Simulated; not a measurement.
Entries from a set of simulations; values are calculated unless marked as measured.

```xyz
3
Lattice="3.744 0.000 0.000 -1.872 3.242 0.000 0.000 0.000 18.500" Properties=species:S:1:pos:R:3 subject="Polarisability and absorbance of two-dimensional TiTe2 (model structure)" method="DFT, PBE, plane-wave PAW, default files, scalar-relativistic, independent-particle optical response without local fields (and 2 further levels or steps)" program="unnamed code" settings_of_one_run="response mesh 21×21×1, line width 0.05 eV, carrier damping 0.1 eV, cutoff 420 eV, Fermi-Dirac occupations, smearing width 0.05 eV, geometry relaxed" cost="3 runs, 78 s in all on 4 threads of Intel Xeon Platinum 8259CL at 2.50GHz (Skylake/Cascade Lake), shared host (the runs of this entry)" notes="Values taken over the cell’s volume include its vacuum. The program’s warnings: optics band completion and optics on partly filled bands. The Fermi-Dirac width of 0.05 eV acts as an electron temperature of 580 K in the carriers’ term. The carriers’ damping of 0.1 eV is typed, not computed; it shapes the response at the lowest energies. Spin-orbit coupling is left out although heavy atoms are present." gap_on_the_path="0 eV" strongest_absorbance_peak="7.67 eV" peak_absorbance="18.3 %"
Te    0.000    2.162    7.499
Te    1.872    1.081   11.001
Ti    0.000    0.000    9.250
```

[Logs are printed without paths, hosts, clocks, repeated set-up lines and the standing remarks that a program may print on its own settings, such as how far it seeks lower states.]

[Hosts, paths, dates, database ids (printed as entryN), source tags and the programs' standing remarks are cut or masked in the printed files.]
